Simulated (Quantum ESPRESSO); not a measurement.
# Projected density of states of magnetic Gd2SO2, part 2 of 2

Aim: the densities of states of Gd2SO2 in the lowest state of several starts.

Quantum ESPRESSO 7.5; PBE with U = 4.8 eV on Gd f (atomic projectors); plane waves with SSSP 1.3 efficiency PBE potentials, no spin-orbit coupling.

So far, absolute magnetization (μB): step 2 (the magnetic state) 14.2.

## 3. Projected density of states

Level of this step: PBE with U = 4.8 eV on Gd f (atomic projectors); plane waves with SSSP 1.3 efficiency PBE potentials, no spin-orbit coupling, projections on orthogonalised atomic orbitals (Quantum ESPRESSO).

The input, projwfc.in:

```
&PROJWFC
  prefix = 'pwscf'
  outdir = './tmp'
  filpdos = 'pdos'
  ngauss = 0
  degauss = 0.01
  DeltaE = 0.05
  Emin = 3.54
  Emax = 17.54
/
```

Started as:

```bash
$ OMP_NUM_THREADS=1 mpirun -n 4 projwfc.x -nk 4 -in projwfc.in > projwfc.out
```

What it wrote:

```text
[banner, memory and clock lines left out]
Program PROJWFC v.7.5 starts

     [... lines left out ...]
     file Gd.paw.z_18.atompaw.wentzcovitch.v1.2.upf: wavefunction(s)  6S 0P 5D 0D 4F 0F renormalized
     file Gd.paw.z_18.atompaw.wentzcovitch.v1.2.upf: wavefunction(s)  6S 0P 5D 0D 4F 0F renormalized
     file O.pbe-n-kjpaw_psl.0.1.UPF: wavefunction(s)  2P renormalized

     IMPORTANT: XC functional enforced from input :
     Exchange-correlation= PBE
                           (   1   4   3   4   0   0   0)
     Any further DFT definition will be discarded
     Please, verify this is what you really want

     G-vector sticks info

     Gaussian broadening (read from input): ngauss,degauss=   0    0.010000

     Calling projwave ....

  Problem Sizes
  natomwfc =           76
  nbnd     =           41
  nkstot   =           68
  npwx     =         4031
  nkb      =           98

     Atomic states used for projection
     (read from pseudopotential files):

     state #   1: atom   1 (Gd1), wfc  1 (l=0 m= 1)
     state #   2: atom   1 (Gd1), wfc  2 (l=0 m= 1)
     state #   3: atom   1 (Gd1), wfc  3 (l=1 m= 1)
     state #   4: atom   1 (Gd1), wfc  3 (l=1 m= 2)
     state #   5: atom   1 (Gd1), wfc  3 (l=1 m= 3)
     state #   6: atom   1 (Gd1), wfc  4 (l=1 m= 1)
     state #   7: atom   1 (Gd1), wfc  4 (l=1 m= 2)
     state #   8: atom   1 (Gd1), wfc  4 (l=1 m= 3)
     state #   9: atom   1 (Gd1), wfc  5 (l=2 m= 1)
     state #  10: atom   1 (Gd1), wfc  5 (l=2 m= 2)
     state #  11: atom   1 (Gd1), wfc  5 (l=2 m= 3)
     state #  12: atom   1 (Gd1), wfc  5 (l=2 m= 4)
     state #  13: atom   1 (Gd1), wfc  5 (l=2 m= 5)
     state #  14: atom   1 (Gd1), wfc  6 (l=2 m= 1)
     state #  15: atom   1 (Gd1), wfc  6 (l=2 m= 2)
     state #  16: atom   1 (Gd1), wfc  6 (l=2 m= 3)
     state #  17: atom   1 (Gd1), wfc  6 (l=2 m= 4)
     state #  18: atom   1 (Gd1), wfc  6 (l=2 m= 5)
     state #  19: atom   1 (Gd1), wfc  7 (l=3 m= 1)
     state #  20: atom   1 (Gd1), wfc  7 (l=3 m= 2)
     state #  21: atom   1 (Gd1), wfc  7 (l=3 m= 3)
     state #  22: atom   1 (Gd1), wfc  7 (l=3 m= 4)
     state #  23: atom   1 (Gd1), wfc  7 (l=3 m= 5)
     state #  24: atom   1 (Gd1), wfc  7 (l=3 m= 6)
[...]
state #  49: atom   2 (Gd2), wfc  6 (l=2 m= 4)
     state #  50: atom   2 (Gd2), wfc  6 (l=2 m= 5)
     state #  51: atom   2 (Gd2), wfc  7 (l=3 m= 1)
     state #  52: atom   2 (Gd2), wfc  7 (l=3 m= 2)
     state #  53: atom   2 (Gd2), wfc  7 (l=3 m= 3)
     state #  54: atom   2 (Gd2), wfc  7 (l=3 m= 4)
     state #  55: atom   2 (Gd2), wfc  7 (l=3 m= 5)
     state #  56: atom   2 (Gd2), wfc  7 (l=3 m= 6)
     state #  57: atom   2 (Gd2), wfc  7 (l=3 m= 7)
     state #  58: atom   2 (Gd2), wfc  8 (l=3 m= 1)
     state #  59: atom   2 (Gd2), wfc  8 (l=3 m= 2)
     state #  60: atom   2 (Gd2), wfc  8 (l=3 m= 3)
     state #  61: atom   2 (Gd2), wfc  8 (l=3 m= 4)
     state #  62: atom   2 (Gd2), wfc  8 (l=3 m= 5)
     state #  63: atom   2 (Gd2), wfc  8 (l=3 m= 6)
     state #  64: atom   2 (Gd2), wfc  8 (l=3 m= 7)
     state #  65: atom   3 (S  ), wfc  1 (l=0 m= 1)
     state #  66: atom   3 (S  ), wfc  2 (l=1 m= 1)
     state #  67: atom   3 (S  ), wfc  2 (l=1 m= 2)
     state #  68: atom   3 (S  ), wfc  2 (l=1 m= 3)
     state #  69: atom   4 (O  ), wfc  1 (l=0 m= 1)
     state #  70: atom   4 (O  ), wfc  2 (l=1 m= 1)
     state #  71: atom   4 (O  ), wfc  2 (l=1 m= 2)
     state #  72: atom   4 (O  ), wfc  2 (l=1 m= 3)
     state #  73: atom   5 (O  ), wfc  1 (l=0 m= 1)
     state #  74: atom   5 (O  ), wfc  2 (l=1 m= 1)
     state #  75: atom   5 (O  ), wfc  2 (l=1 m= 2)
     state #  76: atom   5 (O  ), wfc  2 (l=1 m= 3)

 [... projections of the bands left out ...]

Lowdin Charges:

     Atom #   1: total charge =  17.6202, s =  2.2427, p =  5.9768, d =  1.9634, f =  7.4373
                 spin up      =  12.2718, s =  1.1261,
                 spin up      =  12.2718, p =  2.9912, pz=  0.9898, px=  1.0007, py=  1.0007,
                 spin up      =  12.2718, d =  1.0193, dz2=  0.2096, dxz=  0.1957, dyz=  0.1957, dx2-y2=  0.2092, dxy=  0.2092,
                 spin up      =  12.2718, f =  7.1352, fz3=  1.0197, fxz2=  1.0187, fyz2=  1.0187, fzx2-zy2=  1.0154, fxyz=  1.0154, fx3-3xy2=  1.0271, f3yx2-y3=  1.0202,
                 spin down    =   5.3484, s =  1.1166,
                 spin down    =   5.3484, p =  2.9856, pz=  0.9919, px=  0.9968, py=  0.9968,
                 spin down    =   5.3484, d =  0.9441, dz2=  0.1902, dxz=  0.1841, dyz=  0.1841, dx2-y2=  0.1928, dxy=  0.1928,
                 spin down    =   5.3484, f =  0.3021, fz3=  0.0466, fxz2=  0.0428, fyz2=  0.0428, fzx2-zy2=  0.0424, fxyz=  0.0424, fx3-3xy2=  0.0395, f3yx2-y3=  0.0457,
                 polarization =   6.9234, s =  0.0094, p =  0.0056, d =  0.0752, f =  6.8332
     Atom #   2: total charge =  17.6202, s =  2.2427, p =  5.9768, d =  1.9634, f =  7.4373
                 spin up      =   5.3484, s =  1.1166,
                 spin up      =   5.3484, p =  2.9856, pz=  0.9919, px=  0.9968, py=  0.9968,
                 spin up      =   5.3484, d =  0.9441, dz2=  0.1902, dxz=  0.1841, dyz=  0.1841, dx2-y2=  0.1928, dxy=  0.1928,
                 spin up      =   5.3484, f =  0.3021, fz3=  0.0466, fxz2=  0.0428, fyz2=  0.0428, fzx2-zy2=  0.0424, fxyz=  0.0424, fx3-3xy2=  0.0395, f3yx2-y3=  0.0457,
                 spin down    =  12.2718, s =  1.1261,
                 spin down    =  12.2718, p =  2.9912, pz=  0.9898, px=  1.0007, py=  1.0007,
                 spin down    =  12.2718, d =  1.0193, dz2=  0.2096, dxz=  0.1957, dyz=  0.1957, dx2-y2=  0.2092, dxy=  0.2092,
                 spin down    =  12.2718, f =  7.1352, fz3=  1.0197, fxz2=  1.0187, fyz2=  1.0187, fzx2-zy2=  1.0154, fxyz=  1.0154, fx3-3xy2=  1.0271, f3yx2-y3=  1.0202,
                 polarization =  -6.9234, s = -0.0094, p = -0.0056, d = -0.0752, f = -6.8332
     Atom #   3: total charge =   6.1345, s =  1.5685, p =  4.5660, d =  0.0000, f =  0.0000
                 spin up      =   3.0673, s =  0.7843,
                 spin up      =   3.0673, p =  2.2830, pz=  0.7587, px=  0.7622, py=  0.7622,
                 spin up      =   3.0673, d =  0.0000, dz2=  0.0000, dxz=  0.0000, dyz=  0.0000, dx2-y2=  0.0000, dxy=  0.0000,
                 spin up      =   3.0673, f =  0.0000, fz3=  0.0000, fxz2=  0.0000, fyz2=  0.0000, fzx2-zy2=  0.0000, fxyz=  0.0000, fx3-3xy2=  0.0000, f3yx2-y3=  0.0000,
                 spin down    =   3.0673, s =  0.7843,
                 spin down    =   3.0673, p =  2.2830, pz=  0.7587, px=  0.7622, py=  0.7622,
                 spin down    =   3.0673, d =  0.0000, dz2=  0.0000, dxz=  0.0000, dyz=  0.0000, dx2-y2=  0.0000, dxy=  0.0000,
                 spin down    =   3.0673, f =  0.0000, fz3=  0.0000, fxz2=  0.0000, fyz2=  0.0000, fzx2-zy2=  0.0000, fxyz=  0.0000, fx3-3xy2=  0.0000, f3yx2-y3=  0.0000,
                 polarization =   0.0000, s =  0.0000, p =  0.0000, d =  0.0000, f =  0.0000
     Atom #   4: total charge =   6.2776, s =  1.6367, p =  4.6409, d =  0.0000, f =  0.0000
                 spin up      =   3.1326, s =  0.8183,
                 spin up      =   3.1326, p =  2.3143, pz=  0.7847, px=  0.7648, py=  0.7648,
                 spin up      =   3.1326, d =  0.0000, dz2=  0.0000, dxz=  0.0000, dyz=  0.0000, dx2-y2=  0.0000, dxy=  0.0000,
                 spin up      =   3.1326, f =  0.0000, fz3=  0.0000, fxz2=  0.0000, fyz2=  0.0000, fzx2-zy2=  0.0000, fxyz=  0.0000, fx3-3xy2=  0.0000, f3yx2-y3=  0.0000,
                 spin down    =   3.1450, s =  0.8184,
                 spin down    =   3.1450, p =  2.3266, pz=  0.7831, px=  0.7717, py=  0.7717,
                 spin down    =   3.1450, d =  0.0000, dz2=  0.0000, dxz=  0.0000, dyz=  0.0000, dx2-y2=  0.0000, dxy=  0.0000,
                 spin down    =   3.1450, f =  0.0000, fz3=  0.0000, fxz2=  0.0000, fyz2=  0.0000, fzx2-zy2=  0.0000, fxyz=  0.0000, fx3-3xy2=  0.0000, f3yx2-y3=  0.0000,
                 polarization =  -0.0124, s = -0.0002, p = -0.0122, d =  0.0000, f =  0.0000
     Atom #   5: total charge =   6.2776, s =  1.6367, p =  4.6409, d =  0.0000, f =  0.0000
                 spin up      =   3.1450, s =  0.8184,
                 spin up      =   3.1450, p =  2.3266, pz=  0.7831, px=  0.7717, py=  0.7717,
                 spin up      =   3.1450, d =  0.0000, dz2=  0.0000, dxz=  0.0000, dyz=  0.0000, dx2-y2=  0.0000, dxy=  0.0000,
                 spin up      =   3.1450, f =  0.0000, fz3=  0.0000, fxz2=  0.0000, fyz2=  0.0000, fzx2-zy2=  0.0000, fxyz=  0.0000, fx3-3xy2=  0.0000, f3yx2-y3=  0.0000,
                 spin down    =   3.1326, s =  0.8183,
                 spin down    =   3.1326, p =  2.3143, pz=  0.7847, px=  0.7648, py=  0.7648,
                 spin down    =   3.1326, d =  0.0000, dz2=  0.0000, dxz=  0.0000, dyz=  0.0000, dx2-y2=  0.0000, dxy=  0.0000,
                 spin down    =   3.1326, f =  0.0000, fz3=  0.0000, fxz2=  0.0000, fyz2=  0.0000, fzx2-zy2=  0.0000, fxyz=  0.0000, fx3-3xy2=  0.0000, f3yx2-y3=  0.0000,
                 polarization =   0.0124, s =  0.0002, p =  0.0122, d =  0.0000, f =  0.0000
     Spilling Parameter:   0.0013
```

Wall time 7 s (4 MPI ranks of Intel Xeon Platinum 8375C at 2.90GHz (Ice Lake), shared host); peak memory 0.47 GiB; 27 s of CPU time.

The density of states has structure finer than the step of the table below, so its rows give means over 0.5 eV, whole bins alone (the curve runs from -9.00 to 5.05 eV). Peaks (eV: height): up -6.95: 26, -4.30: 5.09, 3.20: 18.5; down -6.95: 26, -4.30: 5.09, 3.20: 18.5; Gd1 f up = Gd2 f down -6.95: 25.5; Gd1 f down 3.20: 17.1; Gd2 f up 3.20: 17.1.

Gaussian broadening of 0.136 eV on the SCF mesh. The density of states by energy, zero at the Fermi level; means over each step; 7 of 9 lines; values in states/eV/cell:

| energy (eV) | up | down | Gd1 f up = Gd2 f down | Gd1 f down | Gd2 f up | S3 p up | S3 p down |
| --- | --- | --- | --- | --- | --- | --- | --- |
| -8.0 | 0 | 0 | 0 | 0 | 0 | 0 | 0 |
| -7.5 | 0.0336 | 0.0336 | 0.0324 | 0 | 0 | 9.7e-5 | 9.7e-5 |
| -7.0 | 13.4 | 13.4 | 13.1 | 5.4e-4 | 5.4e-4 | 0.0297 | 0.0297 |
| -6.5 | 0.545 | 0.545 | 0.535 | 2.1e-5 | 2.1e-5 | 0.00109 | 0.00109 |
| -6.0 | 0.0242 | 0.0242 | 4.6e-4 | 2.9e-5 | 2.9e-5 | 0.00691 | 0.00691 |
| -5.5 | 0.465 | 0.465 | 0.00912 | 0.00113 | 0.00113 | 0.128 | 0.128 |
| -5.0 | 1.47 | 1.47 | 0.0196 | 0.00367 | 0.00367 | 0.377 | 0.377 |
| -4.5 | 3.51 | 3.51 | 0.0263 | 0.0114 | 0.0114 | 0.699 | 0.699 |
| -4.0 | 3.04 | 3.04 | 0.0238 | 0.0156 | 0.0156 | 0.594 | 0.594 |
| -3.5 | 2.37 | 2.37 | 0.0189 | 0.0280 | 0.0280 | 0.525 | 0.525 |
| -3.0 | 2.60 | 2.60 | 0.0188 | 0.0342 | 0.0342 | 0.799 | 0.799 |
| -2.5 | 3.58 | 3.58 | 0.0221 | 0.0525 | 0.0525 | 0.932 | 0.932 |
| -2.0 | 0.937 | 0.937 | 0.00434 | 0.0179 | 0.0179 | 0.369 | 0.369 |
| -1.5 | 0.00856 | 0.00856 | 2.7e-5 | 2.0e-4 | 2.0e-4 | 0.00293 | 0.00293 |
| -1.0 | 0 | 0 | 0 | 0 | 0 | 0 | 0 |
| -0.5 | 0 | 0 | 0 | 0 | 0 | 0 | 0 |
| 0.0 | 0 | 0 | 0 | 0 | 0 | 0 | 0 |
| 0.5 | 0 | 0 | 0 | 0 | 0 | 0 | 0 |
| 1.0 | 2.1e-4 | 2.1e-4 | 0 | 0 | 0 | 0 | 0 |
| 1.5 | 0.174 | 0.174 | 3.5e-5 | 0.0160 | 0.0160 | 4.9e-4 | 4.9e-4 |
| 2.0 | 1.57 | 1.57 | 3.8e-4 | 0.216 | 0.216 | 0.0139 | 0.0139 |
| 2.5 | 1.11 | 1.11 | 1.2e-4 | 0.404 | 0.404 | 0.0147 | 0.0147 |
| 3.0 | 9.41 | 9.41 | 1.5e-4 | 8.11 | 8.11 | 0.0443 | 0.0443 |
| 3.5 | 6.07 | 6.07 | 1.9e-4 | 4.44 | 4.44 | 0.0768 | 0.0768 |
| 4.0 | 2.58 | 2.58 | 2.0e-4 | 0.318 | 0.318 | 0.0781 | 0.0781 |
| 4.5 | 3.01 | 3.01 | 3.1e-4 | 0.0951 | 0.0951 | 0.0762 | 0.0762 |

## 4. What came out

```json
{"state": "antiferromagnetic", "largest moment in a sphere": "6.86 μB"}
```

What this shows: The most distinct maxima of the density of states (up) lie at -6.95, -4.30 and 3.20 eV, the highest at -6.95 eV. These are Kohn–Sham states without spin–orbit coupling, on the mesh of the self-consistent run. The moments are opposed on like sites, so the totals of the two spins are equal and the projections on single atoms show the splitting. The 4f shell is half filled, so the spin-only picture is fair.

[Logs and program files are shortened in this print: banners, set-up blocks, solver, clock and traceback lines can be left out without a mark of their own.]

[Logs are printed without paths, hosts, clocks, repeated set-up lines and the standing remarks that a program may print on its own settings, such as how far it seeks lower states.]

[Hosts, paths, dates, database ids (printed as entryN), source tags and the programs' standing remarks are cut or masked in the printed files.]

[Where a cell is said to come from a database of computed structures, the database is the Materials Project.]
